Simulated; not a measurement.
# HRh (Fm-3m): heat capacity C_V against temperature, fitted and tested on a withheld row

System: HRh (Fm-3m), 1 H and 1 Rh in the cell. Cell as run: a = 2.821, b = 2.821, c = 2.821 Å, angles 60.0, 60.0, 60.0°, 2 atoms. From the study “Lattice dynamics of HRh (Fm-3m)”.

Method: DFT PBEsol, scalar-relativistic, plane waves, PAW; PAW set soft_1. Settings shared by all rows: cutoff 420 eV, 20×20×20 k-mesh, 4×4×4 q-mesh, Methfessel-Paxton occupations, smearing width 0.2 eV, PAW set soft 1. Some magnetic starts kept moments in single points, but the one carried on lost them, and the others were not relaxed, so the runs shown are non-magnetic; if the real compound is magnetic, its cell and modes can differ much. These are harmonic frequencies at zero temperature: anharmonic shifts, linewidths and thermal expansion are left out.

Harmonic thermodynamic functions per atom, from the density of states. Interpolated from a 4×4×4 q mesh.

Results; the value marked ? is withheld:

```
temperature (K)  heat capacity C_V (J/mol-atom/K)
              0                              0.00
             50                              3.88
            100                              9.38
            200                             16.20
            300                             19.90
            400                             21.78
            500                                 ?
            600                             23.41
            700                             23.80
            800                             24.06
            900                             24.24
           1000                             24.37
```

Fit the rows given and predict the heat capacity C_V at temperature = 500 K.

**Law.** At high temperature the harmonic heat capacity approaches 3R as C_V = 3R (1 − Θ²/20T² + b/T⁴), a parabola in 1/T², with Θ the second-moment Debye temperature. Only rows above 0.85 × 3R are used. In symbols, C_V = c0 + c1 w + c2 w², w = 10⁴/T², with heat capacity C_V in J/mol-atom/K.

**Fit.** Least squares on 6 rows gives c0 = 24.9485, c1 = -59.0491 and c2 = 133.626.

```
temperature (K)         w  computed     fit  computed − fit
            400    0.0625     21.78  21.780           0.000
            600  0.027778     23.41  23.411          -0.001
            700  0.020408     23.80  23.799           0.001
            800  0.015625     24.06  24.058           0.002
            900  0.012346     24.24  24.240           0.000
           1000      0.01     24.37  24.371          -0.001
```

The intercept, 24.95, stands against 3R = 24.94 J/(mol K). From the linear term, Θ = √(−20 × 10⁴ c1 / c0) = 688 K.

**Prediction.** At temperature = 500 K, w = 0.04, so the law predicts 22.800 J/mol-atom/K. The computed value is 22.81 J/mol-atom/K, 0.010 above the prediction (under 0.1 % of it). The row lies between fitted rows, so this is an interpolation. The miss is 9 times the rms residual of the fit, 0.001.

Cost of the run (DFPT phonons, PBEsol, HRh, 2 atoms, k-mesh 20×20×20, cutoff 420 eV, q-mesh 4×4×4): 5.1 min of wall time on 4 threads of Intel Xeon Platinum 8375C at 2.90GHz (Ice Lake), shared host.

[Logs are printed without paths, hosts, clocks, repeated set-up lines and the standing remarks that a program may print on its own settings, such as how far it seeks lower states.]

[Hosts, paths, dates, database ids (printed as entryN), source tags and the programs' standing remarks are cut or masked in the printed files.]
